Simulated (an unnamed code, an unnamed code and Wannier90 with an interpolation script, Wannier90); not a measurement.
# CaC2 (C2/m): quasiparticle bands by Wannier interpolation, part 2 of 4

Aim: the G0W0 bands of CaC2 (C2/m) along the symmetry lines, with the gap off the mesh.

unnamed code; LDA, Wannier functions and G0W0, plane waves, PAW. Known limits of the many-body steps: not at the basis limit; coarse k mesh.

So far. Step 2 (LDA bands): The gap is indirect, with the least direct gap 0.49 eV higher. The pressure of -4 GPa says that this functional would shrink the cell; it is kept.

## (4) Wannier functions by Wannier90 (C:2s C:2p) on 12×12×4

Localised functions give a small Hamiltonian that interpolates between mesh points at no cost.

This step: maximally localised Wannier functions from the overlaps of LDA states (plane waves, PAW).

Contents of w.win:

```
num_iter = 1200
conv_tol = 1.0e-8
conv_window = 5
dis_num_iter = 4000
dis_conv_tol = 1.0e-8
dis_mix_ratio = 0.7
write_hr = true
use_ws_distance = false
num_print_cycles = 50
! dft wannier90 interface
! projections by site (counted from 0) and shell: 2 2S, 3 2S, 4 2S, 5 2S, 2 2P, 3 2P, 4 2P, 5 2P
! states of the run's bands (counted from 1): 1-55
num_bands = 55
num_wann  = 16
dis_win_min = -8.29
dis_win_max = 27.23
dis_froz_min = -8.29
dis_froz_max = 7.69
guiding_centres = true
shell_list = 1 3 2 4

begin unit_cell_cart
Ang
             3.5788989333             -1.915293625                      0.0
             3.5788989333              1.915293625                      0.0
            -2.1642492833                      0.0             7.0929296546
end unit_cell_cart

begin atoms_frac
Ca                0.79740933               0.79740933               0.75351035
Ca                0.20259067               0.20259067               0.24648965
C                 0.07922243               0.07922243               0.56430753
C                 0.92077757               0.92077757               0.43569247
C                 0.45185789               0.45185789               0.05825021
C                 0.54814211               0.54814211               0.94174979
end atoms_frac

mp_grid = 12 12 4

[... the mesh's points ...]
```

The run is started by

```sh
$ OMP_NUM_THREADS=1 mpirun -n 4 wannier90.x w > wannier90.x.log
```

Output:

```text
TEM
                                    ------

                              Lattice Vectors (Ang)
                    a_1     3.578899  -1.915294   0.000000
                    a_2     3.578899   1.915294   0.000000
                    a_3    -2.164249   0.000000   7.092930

                   Unit Cell Volume:      97.23899  (Ang^3)

                        Reciprocal-Space Vectors (Ang^-1)
                    b_1     0.877810  -1.640267   0.267844
                    b_2     0.877810   1.640267   0.267844
                    b_3    -0.000000   0.000000   0.885838

 *----------------------------------------------------------------------------*
 |   Site       Fractional Coordinate          Cartesian Coordinate (Ang)     |
 +----------------------------------------------------------------------------+
 | ca   1   0.79741   0.79741   0.75351   |    4.07691   0.00000   5.34460    |
 | ca   2   0.20259   0.20259   0.24649   |    0.91664  -0.00000   1.74833    |
 | c    1   0.07922   0.07922   0.56431   |   -0.65424   0.00000   4.00259    |
 | c    2   0.92078   0.92078   0.43569   |    5.64779   0.00000   3.09034    |
 | c    3   0.45186   0.45186   0.05825   |    3.10824  -0.00000   0.41316    |
 | c    4   0.54814   0.54814   0.94175   |    1.88531  -0.00000   6.67977    |
 *----------------------------------------------------------------------------*
                                ------------
                                K-POINT GRID
                                ------------

             Grid size = 12 x 12 x  4      Total points =  576

 *---------------------------------- MAIN ------------------------------------*
 |  Number of Wannier Functions               :                16             |
 |  Number of Objective Wannier Functions     :                16             |
 |  Number of input Bloch states              :                55             |
 |  Output verbosity (1=low, 5=high)          :                 1             |
 |  Timing Level (1=low, 5=high)              :                 1             |
 |  Optimisation (0=memory, 3=speed)          :                 3             |
 |  Length Unit                               :               Ang             |
 |  Post-processing setup (write *.nnkp)      :                 F             |
 |  Using Gamma-only branch of algorithms     :                 F             |
 *----------------------------------------------------------------------------*
 *------------------------------- WANNIERISE ---------------------------------*
 |  Total number of iterations                :              1200             |
 |  Number of CG steps before reset           :                 5             |
 |  Trial step length for line search         :             2.000             |
 |  Convergence tolerence                     :         0.100E-07             |
 |  Convergence window                        :                 5             |
 |  Iterations between writing output         :                50             |
 |  Iterations between backing up to disk     :               100             |
 |  Write r^2_nm to file                      :                 F             |
 |  Write xyz WF centres to file              :                 F             |
 |  Write on-site energies <0n|H|0n> to file  :                 F             |
 |  Use guiding centre to control phases      :                 T             |
 |  Use phases for initial projections        :                 F             |
 |  Iterations before starting guiding centres:                 0             |
 |  Iterations between using guiding centres  :                 1             |
 *----------------------------------------------------------------------------*
 *------------------------------- DISENTANGLE --------------------------------*
 |  Using band disentanglement                :                 T             |
 |  Total number of iterations                :              4000             |
 |  Mixing ratio                              :             0.700             |
 |  Convergence tolerence                     :         1.000E-08             |
 |  Convergence window                        :                 3             |
 *----------------------------------------------------------------------------*
 *-------------------------------- PLOTTING ----------------------------------*
 |  Plotting Hamiltonian in WF basis          :                 T             |
 *----------------------------------------------------------------------------*

 *---------------------------------- K-MESH ----------------------------------*
 +----------------------------------------------------------------------------+
 |                    Distance to Nearest-Neighbour Shells                    |
 |                    ------------------------------------                    |
 |          Shell             Distance (Ang^-1)          Multiplicity         |
 |          -----             -----------------          ------------         |
 |             1                   0.152961                      2            |
 |             2                   0.156630                      4            |
 |             3                   0.221459                      2            |
 |             4                   0.229497                      2            |
[...]
+--------------------------------------------------------------------+<-- CONV
 | Iter  Delta Spread     RMS Gradient      Spread (Ang^2)      Time  |<-- CONV
 +--------------------------------------------------------------------+<-- CONV

 ------------------------------------------------------------------------------
 Initial State
  WF centre and spread    1  ( -0.725444, -0.000000,  3.910334 )     2.03815920
  WF centre and spread    2  (  5.718993, -0.000000,  3.182596 )     2.03815944
  WF centre and spread    3  (  3.177134,  0.000000,  0.372460 )     2.25553502
  WF centre and s
[... cut ...]
2 O_TOT= -0.1264291E-02 <-- DLTA
 ------------------------------------------------------------------------------
 Cycle:    300
  WF centre and spread    1  ( -1.153659,  0.000000,  4.206684 )     1.65987511
  WF centre and spread    2  (  6.147208,  0.000000,  2.886247 )     1.65987447
  WF centre and spread    3  (  3.577162,  0.000000,  0.785543 )     1.69539193
  WF centre and spread    4  (  1.416386,  0.000000,  6.307387 )     1.69539138
  WF centre and spread    5  ( -0.286605,  0.000000,  4.513934 )     1.48396571
  WF centre and spread    6  ( -0.239653,  0.000000,  3.542354 )     1.70606382
  WF centre and spread    7  ( -0.608734, -0.000000,  4.054719 )     1.22448439
[...]
Sum of centres and spreads ( 39.948389, -0.000000, 56.743438 )    25.61733905

    300    -0.236E-03     0.0122683599       25.6173390528     147.07  <-- CONV
        O_D=      0.0155998 O_OD=      3.9980598 O_TOT=     25.6173391 <-- SPRD
 Delta: O_D= -0.3411489E-05 O_OD= -0.2329181E-03 O_TOT= -0.2363296E-03 <-- DLTA
 ------------------------------------------------------------------------------
 Cycle:    350
[...]
Sum of centres and spreads ( 39.948389, -0.000000, 56.743438 )    25.61210420

    350    -0.525E-04     0.0053693783       25.6121041982     150.06  <-- CONV
        O_D=      0.0155720 O_OD=      3.9928529 O_TOT=     25.6121042 <-- SPRD
 Delta: O_D=  0.4029954E-05 O_OD= -0.5650844E-04 O_TOT= -0.5247849E-04 <-- DLTA
 ------------------------------------------------------------------------------
 Cycle:    400
[...]
Sum of centres and spreads ( 39.948389, -0.000000, 56.743438 )    25.61109985

    400    -0.774E-05     0.0021264828       25.6110998487     153.08  <-- CONV
        O_D=      0.0155582 O_OD=      3.9918623 O_TOT=     25.6110998 <-- SPRD
 Delta: O_D=  0.1575284E-05 O_OD= -0.9312563E-05 O_TOT= -0.7737279E-05 <-- DLTA
 ------------------------------------------------------------------------------
 Cycle:    450
[...]
Sum of centres and spreads ( 39.948389, -0.000000, 56.743438 )    25.61090192

    450    -0.122E-05     0.0007849024       25.6109019164     156.06  <-- CONV
        O_D=      0.0155484 O_OD=      3.9916742 O_TOT=     25.6109019 <-- SPRD
 Delta: O_D= -0.2415280E-07 O_OD= -0.1200009E-05 O_TOT= -0.1224162E-05 <-- DLTA
 ------------------------------------------------------------------------------
 Cycle:    500
[...]
Sum of centres and spreads ( 39.948389, -0.000000, 56.743438 )    25.61086087

    500    -0.204E-06     0.0003158968       25.6108608736     159.07  <-- CONV
        O_D=      0.0155427 O_OD=      3.9916388 O_TOT=     25.6108609 <-- SPRD
 Delta: O_D= -0.3784704E-06 O_OD=  0.1740674E-06 O_TOT= -0.2044030E-06 <-- DLTA
 ------------------------------------------------------------------------------
 Cycle:    550
[...]
Sum of centres and spreads ( 39.948389, -0.000000, 56.743438 )    25.61085236

    550    -0.983E-07     0.0001861054       25.6108523636     162.06  <-- CONV
        O_D=      0.0155404 O_OD=      3.9916326 O_TOT=     25.6108524 <-- SPRD
 Delta: O_D= -0.3976494E-07 O_OD= -0.5856622E-07 O_TOT= -0.9833116E-07 <-- DLTA
 ------------------------------------------------------------------------------
 Cycle:    600
[...]
Sum of centres and spreads ( 39.948389, -0.000000, 56.743438 )    25.61085129

    600    -0.174E-07     0.0000695135       25.6108512942     164.77  <-- CONV
        O_D=      0.0155398 O_OD=      3.9916321 O_TOT=     25.6108513 <-- SPRD
 Delta: O_D= -0.1206584E-07 O_OD= -0.5376151E-08 O_TOT= -0.1744199E-07 <-- DLTA
 ------------------------------------------------------------------------------

             <<<     Delta < 1.000E-08  over  5 iterations     >>>
             <<< Wannierisation convergence criteria satisfied >>>

 Final State
[...]
WF centre and spread   12  (  2.667982,  0.000002,  0.757992 )     1.37357929
  WF centre and spread   13  (  3.081207, -0.000015,  0.441433 )     1.89175357
  WF centre and spread   14  (  2.144564,  0.000006,  7.244901 )     1.75544962
  WF centre and spread   15  (  2.325566,  0.000002,  6.334937 )     1.37357911
  WF centre and spread   16  (  1.912341, -0.000014,  6.651497 )     1.89175355
  Sum of centres and spreads ( 39.948389, -0.000000, 56.743438 )    25.61085113

         Spreads (Ang^2)       Omega I      =    21.603679370
        ================       Omega D      =     0.015539718
                               Omega OD     =     3.991632045
    Final Spread (Ang^2)       Omega Total  =    25.610851133
 ------------------------------------------------------------------------------

 Writing checkpoint file w.chk... done

 *---------------------------------------------------------------------------*
 |                               PLOTTING                                    |
 *---------------------------------------------------------------------------*

 All done: wannier90 exiting
```

Numbers from this step:

- gauge-invariant spread: 21.60 Å²
- diagonal spread: 0.01554 Å²
- off-diagonal spread: 3.992 Å²
- total spread: 25.61 Å²
- disentanglement steps: 947
- r.m.s. interpolation error: 0.001648 eV
- r.m.s. error near the gap: 0.002069 eV

Near the gap the model misses directly solved bands by 2.1 meV r.m.s. and by 25 meV at most in the window tested. This tests the starting bands, not the corrections carried with them.

Wannier functions, by row:

```
function   x (Å)  y (Å)   z (Å)  spread (Å²)  nearest atom  distance (Å)
       1  -1.156      0   4.226        1.637            C3         0.549
       2   6.149      0   2.867        1.637            C4         0.549
       3   3.581      0   0.772        1.712            C5         0.593
       4   1.413      0   6.321        1.712            C6         0.593
       5   -0.27      0     4.5        1.488            C3         0.629
       6  -0.254      0   3.537        1.723            C3         0.614
       7  -0.609      0   4.055        1.225            C3         0.069
       8   5.264      0   2.593        1.488            C4         0.629
       9   5.248      0   3.556        1.723            C4         0.614
      10   5.602      0   3.038        1.225            C4         0.069
      11   2.849      0  -0.152        1.755            C5         0.622
      12   2.668      0   0.758        1.374            C5         0.559
      13   3.081      0   0.441        1.892            C5         0.039
      14   2.145      0   7.245        1.755            C6         0.622
      15   2.326      0   6.335        1.374            C6         0.559
      16   1.912      0   6.651        1.892            C6         0.039
```

Frozen up to 3.74 eV; above it the model need not follow the bands. Electronic bands along the path, in eV, zero at the valence-band top:

```
     point  band 15  band 16  band 17  band 18  band 19  band 20  band 21  band 22
         Γ    -0.85    -0.74    -0.47    -0.30     3.03     4.95     5.20     6.41
   halfway    -1.25    -1.10    -0.41    -0.33     3.92     4.25     4.62     5.98
         C    -1.67    -1.53    -0.44    -0.05     4.75     4.76     6.42     6.53
jump to C2    -1.67    -1.53    -0.44    -0.05     4.75     4.76     6.42     6.53
   halfway    -1.49    -1.24    -0.53    -0.06     5.48     6.04     6.89     7.40
        Y2    -1.21    -0.84    -0.57    -0.13     5.86     6.73     7.17     7.69
   halfway    -1.07    -0.70    -0.44    -0.07     4.13     5.77     6.26     6.80
         Γ    -0.85    -0.74    -0.47    -0.30     3.03     4.95     5.20     6.41
   halfway    -1.13    -0.62    -0.45    -0.04     4.65     5.70     5.78     6.82
        M2    -1.18    -0.87    -0.15    -0.05     6.54     6.81     6.92     7.00
   halfway    -1.41    -1.25    -0.22    -0.09     5.33     6.33     6.73     7.02
         D    -1.54    -1.34    -0.32    -0.26     3.62     5.18     6.37     6.71
jump to D2    -1.54    -1.34    -0.32    -0.26     3.62     5.18     6.37     6.71
   halfway    -1.17    -1.07    -0.49    -0.28     2.89     3.54     6.09     6.14
         A    -0.89    -0.59    -0.28    -0.25     3.57     4.23     5.34     6.16
   halfway    -1.01    -0.58    -0.42    -0.27     3.20     4.82     5.12     6.31
         Γ    -0.85    -0.74    -0.47    -0.30     3.03     4.95     5.20     6.41
jump to L2    -1.18    -0.98    -0.61    -0.49     2.14     5.15     6.69     7.01
   halfway    -1.14    -0.92    -0.50    -0.24     3.32     4.20     5.82     6.27
         Γ    -0.85    -0.74    -0.47    -0.30     3.03     4.95     5.20     6.41
   halfway    -1.05    -0.93    -0.49    -0.31     3.25     4.38     5.67     6.25
        V2    -1.21    -1.13    -0.47    -0.27     3.11     3.62     6.31     6.66
```

The same for Kohn-Sham, solved directly:

```
point  band 15  band 16  band 17  band 18  band 19  band 20  band 21  band 22
    Γ    -0.85    -0.74    -0.47    -0.30     3.03     3.93     4.83     4.84
    C    -1.67    -1.53    -0.44    -0.05     4.24     4.30     5.27     5.51
   C2    -1.67    -1.53    -0.44    -0.05     4.24     4.30     5.27     5.51
   Y2    -1.21    -0.84    -0.57    -0.13     3.93     5.28     5.36     5.99
    Γ    -0.85    -0.74    -0.47    -0.30     3.03     3.93     4.83     4.84
   M2    -1.18    -0.87    -0.15    -0.05     4.41     4.88     5.44     6.15
    D    -1.54    -1.34    -0.32    -0.26     3.58     4.43     4.96     5.99
   D2    -1.54    -1.34    -0.32    -0.26     3.58     4.43     4.96     5.99
    A    -0.89    -0.59    -0.28    -0.25     3.57     3.90     4.69     4.73
    Γ    -0.85    -0.74    -0.47    -0.30     3.03     3.93     4.83     4.84
   L2    -1.18    -0.98    -0.61    -0.49     2.14     4.28     5.66     6.24
    Γ    -0.85    -0.74    -0.47    -0.30     3.03     3.93     4.83     4.84
   V2    -1.21    -1.13    -0.47    -0.27     3.11     3.62     4.82     5.85
```

(Part 2 of 4 ends here.)

[Paths, hosts, dates, memory and timing lines, banners, echoed tables and standing remarks are left out of the program output.]

[Logs are printed without paths, hosts, clocks, repeated set-up lines and the standing remarks that a program may print on its own settings, such as how far it seeks lower states.]

[Runs of the session that timed out or met a known fault of the program may be left out.]

[Hosts, paths, dates, database ids (printed as entryN), source tags and the programs' standing remarks are cut or masked in the printed files.]
